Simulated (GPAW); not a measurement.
**Cost against accuracy in the optics of CoSi2**

How far do the settings move the optical read-outs of CoSi2? The cell comes from an older database entry, whose edges can differ from later determinations, mostly by under a per cent.

Calculated with GPAW 26.7.0; DFT, RPBE, plane-wave PAW (GPAW data sets), scalar-relativistic, RPA, optical limit.

The database entry behind the starting cell differs from later determinations by our own check (0.1 to 0.3 % short, probably kX units), so it need not match the best structure at ambient conditions.

**1. The structure**

It takes space group Fm-3m (No. 225, cubic). The conventional cell has a = 5.356 Å, b = 5.356 Å, c = 5.356 Å, α = 90.00°, β = 90.00°, γ = 90.00°. Co has 8 Si at 2.32 Å nearest. Nearest to Si lie 4 Co at 2.32 Å. Farther neighbours are not listed.

Structure file:

```cif
data_structure
_symmetry_space_group_name_H-M 'Fm-3m'
_symmetry_Int_Tables_number 225
_cell_length_a 5.3560
_cell_length_b 5.3560
_cell_length_c 5.3560
_cell_angle_alpha 90.000
_cell_angle_beta 90.000
_cell_angle_gamma 90.000
_cell_volume 153.65
loop_
_atom_site_label
_atom_site_type_symbol
_atom_site_symmetry_multiplicity
_atom_site_Wyckoff_symbol
_atom_site_fract_x
_atom_site_fract_y
_atom_site_fract_z
_atom_site_occupancy
Co1 Co 4 a 0.00000 0.00000 0.00000 1
Si1 Si 8 c 0.25000 0.25000 0.75000 1
```

**2. Ground state**

The self-consistent density comes first; it also tells whether there is a gap, which decides the occupations and the need for a Drude term.

This step: DFT, RPBE, plane-wave PAW (GPAW data sets), scalar-relativistic, ground state (GPAW 26.7.0).

Contents of gs.py:

```python
from ase import Atoms
from ase.dft.bandgap import bandgap
from gpaw import GPAW, PW, FermiDirac

atoms = Atoms(['Co', 'Si', 'Si'],
              cell=[[0.000000000000, 2.678000000000, 2.678000000000],
                    [2.678000000000, 0.000000000000, 2.678000000000],
                    [2.678000000000, 2.678000000000, 0.000000000000]],
              scaled_positions=[[0.000000000000, 0.000000000000, 0.000000000000],
                                [0.750000000000, 0.750000000000, 0.750000000000],
                                [0.250000000000, 0.250000000000, 0.250000000000]],
              pbc=[True, True, True])
atoms.set_initial_magnetic_moments([2.0, 0.0, 0.0])
atoms.calc = GPAW(mode=PW(500), xc='RPBE', kpts={'size': (7, 7, 7), 'gamma': True},
                  occupations=FermiDirac(0.05), maxiter=150, txt='gs.txt')
print('energy (eV)', atoms.get_potential_energy())
print('Fermi level (eV)', atoms.calc.get_fermi_level())
print('valence electrons', atoms.calc.get_number_of_electrons())
print('gap (eV)', bandgap(atoms.calc, output=None)[0])
print('direct gap (eV)', bandgap(atoms.calc, direct=True, output=None)[0])
print('moments', atoms.get_magnetic_moments().round(3).tolist())
atoms.calc.write('gs.gpw')
```

Started as:

```bash
OMP_NUM_THREADS=1 python gs.py
```

Numbers of over 12 decimals in the logs are rounded to 6 here.

What it wrote:

```text
__  _  _
 | _ |_)|_||  |
 |__||  | ||/\| - 26.7.0

Versions:
  Python: 3.12.14
  ASE:    3.29.0
  Numpy:  2.5.5
  Scipy:  1.18.1
  Libxc:  7.0.0

Input parameters:
  mode=PW(ecut=500.0),
  kpts=MonkhorstPack(size=(7, 7, 7), gamma=True),
  maxiter=150,
  occupations=Occupations(name='fermi-dirac', width=0.05, fixmagmom=False),
  xc=XC(name='RPBE')

Diagonalizing LCAO Hamiltonian
Converting LCAO to pw mode

[...]
|         13 |        15.448 |     0.000 |        15.448 |     0.000 |
|        ... |               |           |               |           |
|         15 |        15.448 |     0.000 |        15.448 |     0.000 |

No gap
No difference between direct/indirect transitions

--- standard output ---
energy (eV) -19.105599
Fermi level (eV) 9.779323
valence electrons 17.0
gap (eV) 0.0
direct gap (eV) 0.0
moments [0.0, 0.0, 0.0]
[key lines of the parts left out:]
Converged in 11 steps
Free energy:     -19.109903
dipole moment: (-14.457984, -14.457984, -14.457984)  # |e|*Ang
```

Elapsed: 11 s, on 1 thread of Arm Neoverse V2, shared host; peak memory 0.15 GiB.

Read-outs, printed or worked out from the files:

- energy: -19.11 eV
- Fermi energy: 9.779 eV
- electrons: 17

There are states at the Fermi level within the smearing, so the occupations stay smeared and the carriers get a Drude term.

**3. Bands for the response**

At the fixed density, many empty bands are solved on the mesh of the response, since the spectrum sums over them.

This step: DFT, RPBE, plane-wave PAW (GPAW data sets), scalar-relativistic, bands at fixed density (GPAW 26.7.0).

Contents of nscf.py:

```python
from ase.dft.bandgap import bandgap
from gpaw import GPAW, FermiDirac

calc = GPAW('gs.gpw').fixed_density(kpts={'size': (16, 16, 16), 'gamma': True}, nbands=36, convergence={'bands': 30},
                                    occupations=FermiDirac(0.05), txt='nscf.txt')
print('gap (eV)', bandgap(calc, output=None)[0])
print('direct gap (eV)', bandgap(calc, direct=True, output=None)[0])
print('top band over the Fermi level (eV)', min(calc.get_eigenvalues(kpt=k)[29] for k in range(len(calc.get_ibz_k_points()))) - calc.get_fermi_level())
calc.write('full.gpw', mode='all')
```

Started as:

```bash
OMP_NUM_THREADS=1 python nscf.py
```

What it wrote:

```text
Diagonalizing LCAO Hamiltonian
Converting LCAO to pw mode
convergence criteria:
- Maximum integral of absolute [eigenst]ate change: 4e-08 eV^2 / valence electron
maximum number of iterations: 150

SCF iterations
|iter     |      energy | eigst |  dens |  magmom |
|iter:   1||             | +3.00 |       |  +0.0000|
|iter:   2||             | +1.08 |       |  +0.0000|
|iter:   3||             | -0.30 |       |  +0.0000|
[...]
[... 35 further cycles ...]
[...]
|iter:  53||             | -7.34 |       |  +0.0000|
|iter:  54||             | -7.36 |       |  +0.0000|
|iter:  55||             | -7.41c|       |  +0.0000|
SCF steps: 55
  __  _  _
 | _ |_)|_||  |
 |__||  | ||/\| - 26.7.0

Versions:
  Python: 3.12.14
  ASE:    3.29.0
  Numpy:  2.5.5
  Scipy:  1.18.1
  Libxc:  7.0.0

Input parameters:
  mode=PW(ecut=500.0),
  convergence={'bands': 30},
  gpts=array([20, 20, 20]),
  kpts=MonkhorstPack(size=(16, 16, 16), gamma=True),
  maxiter=150,
  nbands=36,
  occupations=Occupations(name='fermi-dirac', width=0.05, fixmagmom=False),
  parallel={},
  xc=XC(name='RPBE')

--- standard output ---
gap (eV) 0.0
direct gap (eV) 0.0
top band over the Fermi level (eV) 26.422156
```

The job ended after 7.4 min (1 thread; peak memory 0.35 GiB).

**4. Dielectric function, RPA**

Transitions between filled and empty bands, summed over the zone, give the optical response, so mesh, band count and broadening shape it.

The induced potential is part of this response.

This step: DFT, RPBE, plane-wave PAW (GPAW data sets), scalar-relativistic, RPA, optical limit (GPAW 26.7.0).

Contents of df.py:

```python
from gpaw.response.df import DielectricFunction

df = DielectricFunction('full.gpw', frequencies={'type': 'nonlinear', 'domega0': 0.03, 'omega2': 8},
                        ecut=30,
                        eta=0.05,
                        nbands=30,
                        rate=0.03,
                        txt='df.txt')
for direction in ['x']:
    df.get_dielectric_function(xc='RPA', direction=direction, filename=f'df_{direction}.csv')
```

Started as:

```bash
OMP_NUM_THREADS=1 python df.py
```

What it wrote:

```text
Using integrator: PointIntegrator
NonLinearFrequencyDescriptor(from 0.000 to 44.848 eV, 451 points)
Nonperiodic BCs:  [False False False]
Using integrator: PointIntegrator
NonLinearFrequencyDescriptor(from 0.000 to 44.848 eV, 451 points)
Nonperiodic BCs:  [False False False]
Using integrator: PointIntegrator

Calculating chi0 body with:
    Ground state adapter containing:
    Number of spins: 2
    Number of kpoints: 4096
    Number of irreducible kpoints: 145
    Number of completely occupied states: 6
    Number of partially occupied states: 9

[...]
Integral kind: spectral function wings

Calculating drude chi0 with:
    Number of frequency points:451
    Plasma frequency decay rate: 0.03 eV

    Ground state adapter containing:
    Number of spins: 2
    Number of kpoints: 4096
    Number of irreducible kpoints: 145
    Number of completely occupied states: 6
    Number of partially occupied states: 9

Symmetries of q_c:
    Direct symmetries (Uq -> q): 48
    Indirect symmetries (TUq -> q): 0
In total 48 allowed symmetries.

145 groups of equivalent kpoints. 96.4599609375% reduction.

Integral kind: intraband
Plasma frequency:
[[5.96-0.j 0.  -0.j 0.  -0.j]
 [0.  +0.j 5.96-0.j 0.  +0.j]
 [0.  -0.j 0.  +0.j 5.96-0.j]]
```

Wall time 22 s (1 thread); peak memory 0.25 GiB.

Numbers from this step:

```
centre of weight of the strongest loss peak in the window : 20.30 eV
```

The Im ε, E ∥ x has structure finer than the step of the table below, so its rows give means over 0.5 eV, whole bins alone (the curve runs from 0.305 to 26.3 eV). Peaks (eV: height): 2.13: 8.42, 2.98: 15.7, 4.16: 13.4, 5.37: 21.2, 6.02: 19.7.

Sum at mesh points, not converged in k. Im ε, E ∥ x against photon energy; means over each step:

| photon energy (eV) | Im ε, E ∥ x |
| --- | --- |
| 1.0 | 9.54 |
| 1.5 | 4.13 |
| 2.0 | 6.17 |
| 2.5 | 10.1 |
| 3.0 | 13.8 |
| 3.5 | 9.52 |
| 4.0 | 10.8 |
| 4.5 | 9.99 |
| 5.0 | 11.5 |
| 5.5 | 18.7 |
| 6.0 | 16.8 |
| 6.5 | 11.1 |
| 7.0 | 7.82 |
| 7.5 | 6.62 |
| 8.0 | 5.12 |
| 8.5 | 4.01 |
| 9.0 | 3.10 |
| 9.5 | 2.45 |
| 10.0 | 2.12 |
| 10.5 | 1.83 |
| 11.0 | 1.62 |
| 11.5 | 1.52 |
| 12.0 | 1.13 |
| 12.5 | 0.958 |
| 13.0 | 0.786 |
| 13.5 | 0.729 |
| 14.0 | 0.614 |
| 14.5 | 0.578 |
| 15.0 | 0.512 |
| 15.5 | 0.476 |
| 16.0 | 0.435 |
| 16.5 | 0.399 |
| 17.0 | 0.367 |
| 17.5 | 0.297 |
| 18.0 | 0.268 |
| 18.5 | 0.271 |
| 19.0 | 0.276 |
| 19.5 | 0.271 |
| 20.0 | 0.245 |
| 20.5 | 0.212 |
| 21.0 | 0.217 |
| 21.5 | 0.213 |
| 22.0 | 0.199 |
| 22.5 | 0.190 |
| 23.0 | 0.165 |
| 23.5 | 0.169 |
| 24.0 | 0.153 |
| 24.5 | 0.144 |
| 25.0 | 0.139 |
| 25.5 | 0.134 |
| 26.0 | 0.121 |

**5. Tetrahedron sum**

Tetrahedron integration interpolates energies linearly between mesh points.

df.py: that of step 4 with these lines changed.

```diff
@@ -6,2 +6,3 @@
                         nbands=30,
+                        integrationmode='tetrahedron integration',
                         rate=0.03,
```

Started as:

```bash
OMP_NUM_THREADS=1 python df.py
```

What it wrote:

```text
Using integrator: TetrahedronIntegrator
NonLinearFrequencyDescriptor(from 0.000 to 44.848 eV, 451 points)
Nonperiodic BCs:  [False False False]
Using integrator: TetrahedronIntegrator
NonLinearFrequencyDescriptor(from 0.000 to 44.848 eV, 451 points)
Nonperiodic BCs:  [False False False]
Using integrator: TetrahedronIntegrator

Calculating chi0 body with:
    Ground state adapter containing:
    Number of spins: 2
    Number of kpoints: 4096
    Number of irreducible kpoints: 145
    Number of completely occupied states: 6
    Number of partially occupied states: 9

[...]
In total 48 allowed symmetries.

145 groups of equivalent kpoints. 96.4599609375% reduction.

Calculating drude chi0 with:
    Number of frequency points:451
    Plasma frequency decay rate: 0.03 eV

    Ground state adapter containing:
    Number of spins: 2
    Number of kpoints: 4096
    Number of irreducible kpoints: 145
    Number of completely occupied states: 6
    Number of partially occupied states: 9

Symmetries of q_c:
    Direct symmetries (Uq -> q): 48
    Indirect symmetries (TUq -> q): 0
In total 48 allowed symmetries.

145 groups of equivalent kpoints. 96.4599609375% reduction.

Plasma frequency:
[[6.08+0.j 0.  +0.j 0.  +0.j]
 [0.  +0.j 6.08+0.j 0.  +0.j]
 [0.  +0.j 0.  +0.j 6.08+0.j]]
```

Run time: 28 s. Hardware: 1 thread; peak memory 0.26 GiB.

This step gave:

* centre of weight of the strongest loss peak in the window: 20.47 eV

The tetrahedron sum gives smoother curves; where it departs from the point sum, at least one of the two isn't converged on this mesh.

The Im ε has structure finer than the step of the table below, so its rows give means over 1 eV, whole bins alone (the curve runs from 0.305 to 26.3 eV). Peaks (eV: height): base run 2.1: 8.42, 3.0: 15.7, 4.2: 13.4, 5.4: 21.2, 6.0: 19.7; tetrahedron sum 3.0: 15.7, 5.4: 22.2, 6.0: 17.9.

The runs together. Table of Im ε by photon energy; means over each step:

| photon energy (eV) | base run | tetrahedron sum |
| --- | --- | --- |
| 1 | 14.7 | 20.4 |
| 2 | 5.96 | 5.96 |
| 3 | 12.6 | 12.4 |
| 4 | 10.3 | 10.1 |
| 5 | 13.1 | 13.1 |
| 6 | 16.1 | 15.8 |
| 7 | 7.94 | 8.20 |
| 8 | 5.05 | 5.31 |
| 9 | 3.15 | 3.22 |
| 10 | 2.12 | 2.13 |
| 11 | 1.68 | 1.68 |
| 12 | 1.15 | 1.20 |
| 13 | 0.829 | 0.796 |
| 14 | 0.618 | 0.641 |
| 15 | 0.514 | 0.520 |
| 16 | 0.437 | 0.444 |
| 17 | 0.363 | 0.352 |
| 18 | 0.271 | 0.278 |
| 19 | 0.277 | 0.272 |
| 20 | 0.244 | 0.241 |
| 21 | 0.211 | 0.217 |
| 22 | 0.201 | 0.202 |
| 23 | 0.172 | 0.169 |
| 24 | 0.154 | 0.155 |
| 25 | 0.141 | 0.139 |

The centre of weight of the strongest loss peak goes from 20.3 to 20.5 eV, at about the same cost with the bands' step included (this step alone took 28 s, against 22 s).

**6. Local-field cutoff, 20 eV**

Local fields come from the short-wavelength part of the response; the cutoff sets how many plane waves describe it.

Contents of df.py:

```python
from gpaw.response.df import DielectricFunction

df = DielectricFunction('full.gpw', frequencies={'type': 'nonlinear', 'domega0': 0.03, 'omega2': 8},
                        ecut=20,
                        eta=0.05,
                        nbands=30,
                        rate=0.03,
                        txt='df.txt')
for direction in ['x']:
    df.get_dielectric_function(xc='RPA', direction=direction, filename=f'df_{direction}.csv')
```

Started as:

```bash
OMP_NUM_THREADS=1 python df.py
```

What it wrote:

```text
Using integrator: PointIntegrator
NonLinearFrequencyDescriptor(from 0.000 to 44.848 eV, 451 points)
Nonperiodic BCs:  [False False False]
Using integrator: PointIntegrator
NonLinearFrequencyDescriptor(from 0.000 to 44.848 eV, 451 points)
Nonperiodic BCs:  [False False False]
Using integrator: PointIntegrator

Calculating chi0 body with:
    Ground state adapter containing:
    Number of spins: 2
    Number of kpoints: 4096
    Number of irreducible kpoints: 145
    Number of completely occupied states: 6
    Number of partially occupied states: 9

[...]
Integral kind: spectral function wings

Calculating drude chi0 with:
    Number of frequency points:451
    Plasma frequency decay rate: 0.03 eV

    Ground state adapter containing:
    Number of spins: 2
    Number of kpoints: 4096
    Number of irreducible kpoints: 145
    Number of completely occupied states: 6
    Number of partially occupied states: 9

Symmetries of q_c:
    Direct symmetries (Uq -> q): 48
    Indirect symmetries (TUq -> q): 0
In total 48 allowed symmetries.

145 groups of equivalent kpoints. 96.4599609375% reduction.

Integral kind: intraband
Plasma frequency:
[[5.96-0.j 0.  -0.j 0.  -0.j]
 [0.  +0.j 5.96-0.j 0.  +0.j]
 [0.  -0.j 0.  +0.j 5.96-0.j]]
```

The job ended after 22 s (1 thread; peak memory 0.25 GiB).

Read-outs, printed or worked out from the files:

| Quantity | Value |
| --- | --- |
| centre of weight of the strongest loss peak in the window | 20.14 eV |

The local-field cutoff is low, so local fields may not be converged.

The Im ε has structure finer than the step of the table below, so its rows give means over 0.5 eV, whole bins alone (the curve runs from 0.305 to 26.3 eV). Peaks (eV: height): base run 2.13: 8.42, 2.98: 15.7, 4.16: 13.4, 5.37: 21.2, 6.02: 19.7; local-field cutoff, 20 eV 2.98: 15.7, 4.16: 13.4, 5.37: 21.6, 6.02: 19.4.

The runs together. The Im ε by photon energy; means over each step:

| photon energy (eV) | base run | local-field cutoff, 20 eV |
| --- | --- | --- |
| 1.0 | 9.54 | 9.55 |
| 1.5 | 4.13 | 4.14 |
| 2.0 | 6.17 | 6.19 |
| 2.5 | 10.1 | 10.1 |
| 3.0 | 13.8 | 13.8 |
| 3.5 | 9.52 | 9.50 |
| 4.0 | 10.8 | 10.8 |
| 4.5 | 9.99 | 9.97 |
| 5.0 | 11.5 | 11.6 |
| 5.5 | 18.7 | 18.8 |
| 6.0 | 16.8 | 16.4 |
| 6.5 | 11.1 | 10.7 |
| 7.0 | 7.82 | 7.99 |
| 7.5 | 6.62 | 6.74 |
| 8.0 | 5.12 | 5.19 |
| 8.5 | 4.01 | 4.07 |
| 9.0 | 3.10 | 3.13 |
| 9.5 | 2.45 | 2.48 |
| 10.0 | 2.12 | 2.15 |
| 10.5 | 1.83 | 1.84 |
| 11.0 | 1.62 | 1.63 |
| 11.5 | 1.52 | 1.52 |
| 12.0 | 1.13 | 1.14 |
| 12.5 | 0.958 | 0.964 |
| 13.0 | 0.786 | 0.798 |
| 13.5 | 0.729 | 0.723 |
| 14.0 | 0.614 | 0.604 |
| 14.5 | 0.578 | 0.572 |
| 15.0 | 0.512 | 0.496 |
| 15.5 | 0.476 | 0.459 |
| 16.0 | 0.435 | 0.423 |
| 16.5 | 0.399 | 0.390 |
| 17.0 | 0.367 | 0.361 |
| 17.5 | 0.297 | 0.294 |
| 18.0 | 0.268 | 0.260 |
| 18.5 | 0.271 | 0.268 |
| 19.0 | 0.276 | 0.265 |
| 19.5 | 0.271 | 0.251 |
| 20.0 | 0.245 | 0.218 |
| 20.5 | 0.212 | 0.205 |
| 21.0 | 0.217 | 0.219 |
| 21.5 | 0.213 | 0.219 |
| 22.0 | 0.199 | 0.205 |
| 22.5 | 0.190 | 0.196 |
| 23.0 | 0.165 | 0.169 |
| 23.5 | 0.169 | 0.172 |
| 24.0 | 0.153 | 0.157 |
| 24.5 | 0.144 | 0.148 |
| 25.0 | 0.139 | 0.141 |
| 25.5 | 0.134 | 0.137 |
| 26.0 | 0.121 | 0.123 |

The centre of weight of the strongest loss peak goes from 20.3 to 20.1 eV, at about the same cost with the bands' step included (this step alone took 22 s, against 22 s).

**7. The ladder**

Times include the step that made the bands; memory is that of the last step alone.

Times are for 1 thread of Arm Neoverse V2, shared host. The runs compared:

| no. | run | centre of weight of the strongest loss peak in the window (eV) | time | memory (GiB) |
| --- | --- | --- | --- | --- |
| 1 | dielectric function, RPA | 20.30 | 7.8 min | 0.25 |
| 2 | tetrahedron sum | 20.47 | 7.9 min | 0.26 |
| 3 | local-field cutoff, 20 eV | 20.14 | 7.7 min | 0.25 |

**8. Outcome**

| Property | Result |
| --- | --- |
| centre of weight of the strongest loss peak in the window, first axis | 20.3 eV |

**Reading.** The centre of weight of the loss peak changes by under 1 % in “tetrahedron sum” and “local-field cutoff, 20 eV”. The carriers' damping of 0.03 eV is typed, not computed; it shapes the response at the lowest energies. The magnetic state comes from one start and need not be the lowest. The curves end at 26 eV, about where the summed bands run out. In this version of GPAW the matrix elements of the optical limit are incomplete, which can lower ε − 1 by up to a tenth where first-row anions or d states rule, and shift it by more in d metals. GPAW's carrier term has the form −ωp²/(ω + i·rate)², which damps like twice the rate and fails at low energy, so the curves leave the lowest energies out. In the base run the sum runs over mesh points 0.13 Å⁻¹ apart with no interpolation, so peaks are partly noise of the mesh, and the Drude plasma energy, a sum over the Fermi surface, isn't converged.

[Machine, clock and banner lines and Python warnings are left out of the logs.]

[Logs are printed without paths, hosts, clocks, repeated set-up lines and the standing remarks that a program may print on its own settings, such as how far it seeks lower states.]

[Hosts, paths, dates, database ids (printed as entryN), source tags and the programs' standing remarks are cut or masked in the printed files.]
